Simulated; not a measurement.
# Calculated records

### Electron–phonon scattering in CeCu2Ge2 (I4/mmm)

It takes space group I4/mmm (No. 139, tetragonal). Conventional cell: a = 4.146 Å, b = 4.146 Å, c = 10.120 Å, α = 90.00°, β = 90.00°, γ = 90.00°. Nearest to Ce lie 8 Ge at 3.19 Å and 8 Cu at 3.27 Å. Nearest to Cu lie 4 Ge at 2.43 Å and 4 Cu at 2.93 Å and 4 Ce at 3.27 Å. Ge has 4 Cu at 2.43 Å and 1 Ge at 2.53 Å and 4 Ce at 3.19 Å nearest. Farther neighbours are not listed.

- method: DFT PBEsol, scalar-relativistic, plane waves, PAW, the trivalent lanthanide norm-conserving with 4f in the core; PAW set nc+soft_1
- program: unnamed code
- settings of one run: cutoff 653.073 eV, 8×8×8 k-mesh, Methfessel-Paxton occupations, smearing width 0.2 eV, 20×20×20 scattering mesh, 2×2×2 q-mesh, PAW set nc+soft 1
- cost: 7 runs, 43 min in all on 8 threads of Arm Neoverse V2, shared host (the runs of this entry)
- notes: The files freeze the 4f shell of Ce into the core, so its moment is left out. The program’s warnings: mixed PAW set. By the run’s own test, which takes the component that moves most, the resistivity at 300 K moves by 8 % between its two finest scattering meshes, so it is not converged. In the run quoted no mode is imaginary at the wavevectors of the 2×2×2 mesh; wavevectors off that mesh are interpolated. Only scattering by harmonic phonons counts; impurities, grain boundaries and thermal expansion are left out. The 4f shell is frozen in the core as a trivalent ion, so 4f moments, their disorder scattering and any valence change are absent. In some cerium compounds the valence is mixed, which this core cannot show.
- run: PBEsol, q 2×2×2, k 8×8×8, scattering 20×20×20 (scattering mesh 20×20×20)
- coupling constant λ: 0.291
- log mean phonon energy ħω_log: 13.2 meV
- states at the Fermi level: 0.646 states/eV/spin/cell
- resistivity at 300 K: 13.1, 13.1, 11.7 μΩ cm (xx, yy, zz)
- Drude plasma energy: 5.13, 5.13, 5.40 eV (xx, yy, zz)
- resistivity times mean free path: 16.5, 16.5, 14.0 × 10⁻¹⁶ Ω m² (xx, yy, zz)
- Hall coefficient at 300 K: 32, 32, 20 (field along x, y, z) × 10⁻¹¹ m³/C
- change between its two finest scattering meshes: λ 1 %, resistivity at 300 K 8 %
- time of that run: 18 min

On the last rung that gave a resistivity at the base settings (q 2×2×2, k 8×8×8, scattering 20×20×20), CeCu2Ge2 (I4/mmm) has λ = 0.29 and a phonon-limited resistivity of 12.7 μΩ cm at 300 K. The Sommerfeld coefficient follows from γ = (π²/3) k_B² N(E_F)(1 + λ) with both spins counted, 3.93 with the factor and 3.05 without (mJ/(mol K²), run with scattering mesh 20×20×20).

[Hosts, paths, dates, database ids (printed as entryN), source tags and the programs' standing remarks are cut or masked in the printed files.]
